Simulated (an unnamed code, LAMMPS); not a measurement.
# A frame of liquid Al2O3 from 3000 K, run at 400 K (125 atoms) in motion

How do the atoms of a frame of liquid Al2O3 from 3000 K, run at 400 K (125 atoms) move, and what local order do they keep?

Main program and level: unnamed code; Kohn-Sham DFT, RPBE, PAW (set soft_2), plane waves.

## 1. Set-up

The cell holds 125 atoms: 50 Al and 75 O. Cell: a = 11.504 Å, b = 11.504 Å, c = 11.504 Å, α = 90.0°, β = 90.0°, γ = 90.0°. 125 atoms (50 Al, 75 O) placed at random at 2.78 g/cm³, melted at 4500 K for 20 ps at fixed volume with the Morse and Coulomb pair potential with partial charges (Pedone, Malavasi, Menziani, Cormack and Segre, J. Phys. Chem. B 110, 11780 (2006)). Snapshot at the end of a hold of 20 ps at 3000 K and fixed volume.

Before any run, some limits are plain. The network of bonds at the start is that of the classical potential that made the cell. The cell was made at 3000 K but the dynamics is set to 400 K: the trajectory isn't one at 3000 K. The Brillouin zone is sampled at Γ only, in a cell whose shortest periodic width is 12 Å.

## 2. How the cell was made

A classical potential makes the cell.

This step: classical MD, Morse and Coulomb pair potential with partial charges (Pedone, Malavasi, Menziani, Cormack and Segre, J. Phys. Chem. B 110, 11780 (2006)) (LAMMPS 22 Jul 2025 - Update 4).

The input, in.lmp:

```
# melt-quench of Al50O75
units metal
atom_style charge
boundary p p p
region box block 0 11.5042 0 11.5042 0 11.5042
create_box 2 box
mass 1 26.9815   # Al
mass 2 15.9990   # O
create_atoms 1 random 50 521 NULL overlap 1.5 maxtry 2000
create_atoms 2 random 75 528 NULL overlap 1.5 maxtry 2000
pair_style hybrid/overlay pedone 5.5 coul/long 8.0
pair_coeff * * coul/long
pair_coeff 1 2 pedone 0.361581 1.900442 2.164818 0.9   # Al-O
pair_coeff 2 2 pedone 0.042395 1.379316 3.618701 22   # O-O
set type 1 charge 1.8
set type 2 charge -1.2
kspace_style pppm 1.0e-4
neigh_modify delay 0 every 1 check yes
thermo_style custom step time temp pe press density
thermo_modify norm yes
timestep 0.002
thermo 100
min_style cg
minimize 1e-4 1e-4 200 2000
reset_timestep 0
velocity all create 4500 522 mom yes dist gaussian
fix lim all nve/limit 0.05
fix lan all langevin 4500 4500 0.2 523 zero yes
thermo 500
run 1000 post no
unfix lim
unfix lan
thermo 1666
fix md all nvt temp 4500 4500 0.2
run 10000 post no
unfix md
thermo 1666
fix md all nvt temp 4500 3000 0.2
run 5000 post no
unfix md
compute msd all msd com yes
thermo 2500
fix md all nvt temp 3000 3000 0.2
run 10000 post no
print "== T3000: mean square displacement over the hold $(c_msd[4]:%.2f) A^2"
unfix md
uncompute msd
write_dump all custom T3000.dump id type xs ys zs modify sort id
```

Started as:

```console
> lmp -in in.lmp -log none -nocite
```

Numbers of over 12 decimals in the logs are rounded to 6 here.

The program printed:

```text
LAMMPS (22 Jul 2025 - Update 4)
Created orthogonal box = (0 0 0) to (11.5042 11.5042 11.5042)
Created 50 atoms
Created 75 atoms
PPPM initialization ...
  G vector (1/distance) = 0.37727108
  grid = 12 12 12
  estimated relative force accuracy = 6.8064845e-05
   Step          Time           Temp          PotEng         Press         Density
         0   0              0             -1.6153858      619166.26      2.7800309
        77   0.154          0             -13.392834     -66613.874      2.7800309
Minimization stats:
  Stopping criterion = energy tolerance
  Energy initial, next-to-last, final =
     -1.61538579816619  -13.3917275305446  -13.3928335230634
  Force two-norm initial, final = 346.32376 1.9086826
  Iterations, force evaluations = 77 103
   Step          Time           Temp          PotEng         Press         Density
         0   0              4500          -13.392834     -16014.09       2.7800309
       500   1              2085.3393     -13.131749     -61330.027      2.7800309
      1000   2              2226.7237     -13.169682     -71050.974      2.7800309
   Step          Time           Temp          PotEng         Press         Density
      1000   2              2226.7237     -13.169682     -71050.974      2.7800309
      1666   3.332          4805.5973     -12.648486      6032.7655      2.7800309
      3332   6.664          4237.2468     -12.776573      19716.466      2.7800309
      4998   9.996          4536.1825     -12.678673     -27791.931      2.7800309
      6664   13.328         4611.22       -12.778305     -18363.772      2.7800309
      8330   16.66          4712.7688     -12.805614      22873.712      2.7800309
      9996   19.992         4530.7133     -12.725378     -55178.52       2.7800309
[... 1 line left out ...]
   Step          Time           Temp          PotEng         Press         Density
[... 5 lines left out ...]
   Step          Time           Temp          PotEng         Press         Density
[... 2 lines left out ...]
     20000   40             2810.8429     -12.95544      -31927.07       2.7800309
     22500   45             3144.6636     -12.969853     -38477.948      2.7800309
     25000   50             3399.2607     -12.984542     -56201.723      2.7800309
     26000   52             2841.8266     -12.910899     -15580.287      2.7800309
== T3000: mean square displacement over the hold 81.29 A^2
```

## 3. Single point at the start

The forces at the start show how far the geometry lies from a minimum of this functional.

The input, input.yaml:

```yaml
crystal:
  lattice:
    - [11.5042, 0.0, 0.0]
    - [0.0, 11.5042, 0.0]
    - [0.0, 0.0, 11.5042]
  atoms:
    - { symbol: Al, position: [0.65314, 0.68192, 0.29885] }
    - { symbol: Al, position: [0.29172, 0.14787, 0.0689] }
    - { symbol: Al, position: [0.56479, 0.24481, 0.11391] }
    - { symbol: Al, position: [0.3264, 0.33653, 0.8605] }
    - { symbol: Al, position: [0.32333, 0.02505, 0.31852] }
    - { symbol: Al, position: [0.56026, 0.95582, 0.6681] }
    - { symbol: Al, position: [0.11434, 0.47586, 0.91781] }
    - { symbol: Al, position: [0.5233, 0.18764, 0.47486] }
    - { symbol: Al, position: [0.26853, 0.71807, 0.35121] }
    - { symbol: Al, position: [0.19734, 0.5168, 0.43873] }
    - { symbol: Al, position: [0.70446, 0.15392, 0.66443] }
    - { symbol: Al, position: [0.04536, 0.93824, 0.43875] }
    - { symbol: Al, position: [0.74004, 0.10474, 0.93837] }
    - { symbol: Al, position: [0.71468, 0.9309, 0.09532] }
    - { symbol: Al, position: [0.79903, 0.83618, 0.71672] }
    - { symbol: Al, position: [0.7435, 0.30037, 0.48188] }
    - { symbol: Al, position: [0.3755, 0.63691, 0.87434] }
    - { symbol: Al, position: [0.37701, 0.74749, 0.07491] }
    - { symbol: Al, position: [0.07982, 0.4217, 0.22274] }
    - { symbol: Al, position: [0.18982, 0.02194, 0.8991] }
    - { symbol: Al, position: [0.44512, 0.43453, 0.08796] }
    - { symbol: Al, position: [0.46097, 0.03497, 0.98128] }
    - { symbol: Al, position: [0.55288, 0.84038, 0.89336] }
    - { symbol: Al, position: [0.23017, 0.28465, 0.44563] }
    - { symbol: Al, position: [0.18837, 0.61031, 0.13941] }
    - { symbol: Al, position: [0.01331, 0.0179, 0.71035] }
    - { symbol: Al, position: [0.18914, 0.61058, 0.70269] }
    - { symbol: Al, position: [0.9497, 0.19376, 0.53548] }
    - { symbol: Al, position: [0.04784, 0.39386, 0.59794] }
    - { symbol: Al, position: [0.79056, 0.12901, 0.30918] }
    - { symbol: Al, position: [0.59425, 0.9755, 0.29512] }
    - { symbol: Al, position: [0.53247, 0.41478, 0.58466] }
    [... 87 atom lines left out ...]
    - { symbol: O, position: [0.85147, 0.22006, 0.42916] }
    - { symbol: O, position: [0.9932, 0.38366, 0.74502] }
    - { symbol: O, position: [0.7958, 0.70024, 0.78579] }
    - { symbol: O, position: [0.24424, 0.75817, 0.98209] }
    - { symbol: O, position: [0.69987, 0.55409, 0.19427] }
    - { symbol: O, position: [0.82438, 0.69666, 0.27146] }
kpoints:
  mp_grid: { grid: [1, 1, 1] }
hamiltonian:
  xc: rpbe
scf:
  occupations: { method: fermi_dirac, width: 0.259 }
output:
  forces: true
```

Started as:

```console
> dft run input.yaml --threads 4 --pin off --max-ram 8192MiB --backend cpu --events-out ev --progress --plain --runs-dir out
```

The program printed:

```text
band count auto-derived: 452 (N_el = 600.0; filled up to band 300; 425 by the electrons, moments and atoms)
Engine: dft, aarch64-unknown-linux-gnu
Pseudopotentials: kind: paw
Pseudopotential: Al, paw, valence charge 3, recommended cutoff 420 eV (normal), Al.paw
Pseudopotential: O, paw, valence charge 6, recommended cutoff 420 eV (normal), O.paw
[... 5 lines on functional and potentials left out ...]
Crystal: 125 atoms, lattice volume = 1522.542 Å³
Basis set: ecut = 420 eV, 29711 PW (Γ), exchange–correlation on 160×160×160 points (8 copies of the dense FFT grid, shifted against one another)
Bands: 452, of which v1, the nominal top of the filled ones, is band 300 counted from 1 (299 counted from 0)
Symmetry: 1 space group operations
Space group: P1 (ITA 1), of the structure as read, at distance tolerance 1.2e-4 Å
k-points: 1
[... 7 lines on functional and potentials left out ...]
Initial density: superposition of atomic densities (neutral atoms: chi_scale 0, normalization atom), corrected by the library's trained network
Initial wavefunctions: pseudopotential atomic-orbital guess
Functional: x = rpbe, c = pbe(β = 0.066725)
SCF iter   1: F=—  HF=-69791.891077 eV  |F-HF|=—  |Δ(HF+E_count)|=         —  Δρ=5.99e-3  dr2=7.59e-1  ethr=1.77e-3  ⟨swp⟩=5.0  Hψ=1946  notcnv=0  defer=46
preconditioner: auto → LDOS  [insulator: Δε(μ)=0.990 eV  Ē_g=14.935 eV  σ=0.259 eV  W_gap=0.69  n_scr=340 (ndim 8)  ℏωp=23.3 eV  f_vac=0.054  D(μ)=3.51/eV (n_scr^D=6)  ε∞_Penn≈3.4  β→1.0]
SCF iter   2: F=—  HF=-69792.223186 eV  |F-HF|=—  |Δ(HF+E_count)|=   3.32e-1  Δρ=1.08e-2  dr2=1.80e0  ethr=1.26e-4  ⟨swp⟩=2.0  Hψ=829  notcnv=0  defer=47
SCF iter   3: F=—  HF=-69791.825295 eV  |F-HF|=—  |Δ(HF+E_count)|=   3.98e-1  Δρ=3.15e-3  dr2=1.33e-1  ethr=1.26e-4  ⟨swp⟩=3.0  Hψ=679  notcnv=0  defer=47
SCF iter   4: F=—  HF=-69791.796897 eV  |F-HF|=—  |Δ(HF+E_count)|=   2.84e-2  Δρ=9.01e-4  dr2=1.12e-2  ethr=2.21e-5  ⟨swp⟩=2.0  Hψ=755  notcnv=0  defer=46
SCF iter   5: F=—  HF=-69791.794474 eV  |F-HF|=—  |Δ(HF+E_count)|=   2.42e-3  Δρ=1.69e-4  dr2=5.03e-4  ethr=1.87e-6  ⟨swp⟩=2.0  Hψ=633  notcnv=0  defer=46
SCF iter   6: F=—  HF=-69791.794612 eV  |F-HF|=—  |Δ(HF+E_count)|=   1.38e-4  Δρ=8.36e-5  dr2=1.07e-4  ethr=8.39e-8  ⟨swp⟩=2.0  Hψ=649  notcnv=0  defer=46
SCF iter   7: F=—  HF=-69791.794629 eV  |F-HF|=—  |Δ(HF+E_count)|=   1.70e-5  Δρ=4.01e-5  dr2=2.53e-5  ethr=1.78e-8  ⟨swp⟩=2.0  Hψ=649  notcnv=0  defer=46
SCF iter   8: F=—  HF=-69791.794434 eV  |F-HF|=—  |Δ(HF+E_count)|=   1.95e-4  Δρ=1.57e-5  dr2=3.50e-6  ethr=4.21e-9  ⟨swp⟩=2.0  Hψ=703  notcnv=0  defer=46
SCF iter   9: F=—  HF=-69791.794437 eV  |F-HF|=—  |Δ(HF+E_count)|=   2.68e-6  Δρ=7.04e-6  dr2=6.64e-7  ethr=5.83e-10  ⟨swp⟩=2.0  Hψ=702  notcnv=0  defer=46
SCF iter  10: F=—  HF=-69791.794437 eV  |F-HF|=—  |Δ(HF+E_count)|=   5.45e-7  Δρ=2.93e-6  dr2=1.27e-7  ethr=1.11e-10  ⟨swp⟩=2.0  Hψ=702  notcnv=0  defer=46
SCF iter  11: F=-69791.794437 eV  HF=-69791.794437 eV  |F-HF|=1.59e-8  |Δ(HF+E_count)|=   5.22e-8  Δρ=1.19e-6  dr2=2.05e-8  ethr=1.67e-11  ⟨swp⟩=4.0  Hψ=1070  notcnv=0
SCF 1 converged in 11 iterations: F = -69791.794437 eV  dr2 = 2.05e-8
  greatest PAW one-centre occupation: 0.879 electrons in one spin orbital (limit 2), on the O atom at site 96 (counted from 0), in its partial waves of l = 0
SCF converged after 11 iterations
Free energy (F): -69791.794437 eV
Harris-Foulkes:  -69791.794437 eV  (|F-HF|=1.59e-8)
Internal energy: -69790.798903 eV  (E = F + TS)
E sigma→0 (E₀):  -69791.296670 eV
Entropy (-TS):   -0.995534 eV (-7.964 meV/atom)
Fermi energy:    6.087175 eV
--- Per-component energies (eV) ---
  E_band       = -1311.786805
  E_kinetic    = 14640.437405
  E_local      = -36126.854779  (includes V_loc(G=0)·N_el)
  E_nonlocal   = 4029.077468
  E_hartree    = 13810.138203
  E_xc         = -7629.356018
  E_vxc        = -8611.413305  (∫ρ·V_xc dr)
  E_paw        = -35513.727694  (= ΣΔE_a)
  E_vpaw       = -2863.497741  (= ΣTr[D̂ρ^β])
  E_aug_tail   = 0.185820  (compensation charges beyond the density's cutoff)
  E_ewald      = -22998.268645
  E_core_change = -2.430664  (= ΣΔE_core)
  E_smearing   = -0.995534  (= −TS)
  E_closure    = -0.000000  (closes the sum)
  Σ components = -69791.794437   (vs F -69791.794437, Δ=0.00e0)
--- Forces (eV/Å), atoms counted from 1 ---
  atom   1  Al     1.23571119     1.33198119    -3.24599903
  atom   2  Al    -0.93052165     2.99203464     0.35217882
  atom   3  Al     1.35001973    -3.48817767     0.15567207
  atom   4  Al    -2.80921185     3.87837147     3.39241433
  atom   5  Al    -0.34433253    -2.57521802     1.72097700
  atom   6  Al    -8.35268626    -1.38858334     0.37197364
  atom   7  Al    -0.71975913     1.58784965    -1.60126454
  atom   8  Al     1.52032759    -0.30818617    -2.32284906
  atom   9  Al     0.65673270     4.27935513     5.99227023
  atom  10  Al    -1.87720985     1.15782212     1.14575492
  atom  11  Al    -1.82242870     1.15782991     1.19311693
  atom  12  Al     2.17298413     7.32467412     1.54870038
  atom  13  Al    -2.11762415    -0.22892572     0.17569478
  atom  14  Al    -0.11251696    -0.17905472     3.40412646
[...]
atom 124  O     -0.64993823    -1.37168357    -0.04825716
  atom 125  O      1.89251761    -0.20094163    -0.16979203
  max |Σ_I F_I| component: 1.42e-4 eV/Å
```

The job ended after 22 s (4 threads of Arm Neoverse V1, shared host; peak memory 2.1 GiB; 83 s of CPU time).

The run gave:

```yaml
free_energy: -69791.7944 eV
free_energy_per_atom: -558.3344 eV/atom
scf_cycles: 11
r_m_s_force_component: 2.995 eV/Å
longest_force: 14.07 eV/Å
fermi_energy: 6.087 eV
```

The r.m.s. force component of 3.0 eV/Å sets the starting point.

Length of the force by element:

| element | coordination | atoms | mean length of the force (eV/Å) | spread | least | most |
| --- | --- | --- | --- | --- | --- | --- |
| Al | all | 50 | 4.72 | 2.90 | 0.845 | 13.2 |
| O | all | 75 | 4.06 | 2.80 | 0.532 | 14.1 |

[end of part 1 of 3]

[Logs are printed without paths, hosts, clocks, repeated set-up lines and the standing remarks that a program may print on its own settings, such as how far it seeks lower states.]

[Hosts, paths, dates, database ids (printed as entryN), source tags and the programs' standing remarks are cut or masked in the printed files.]
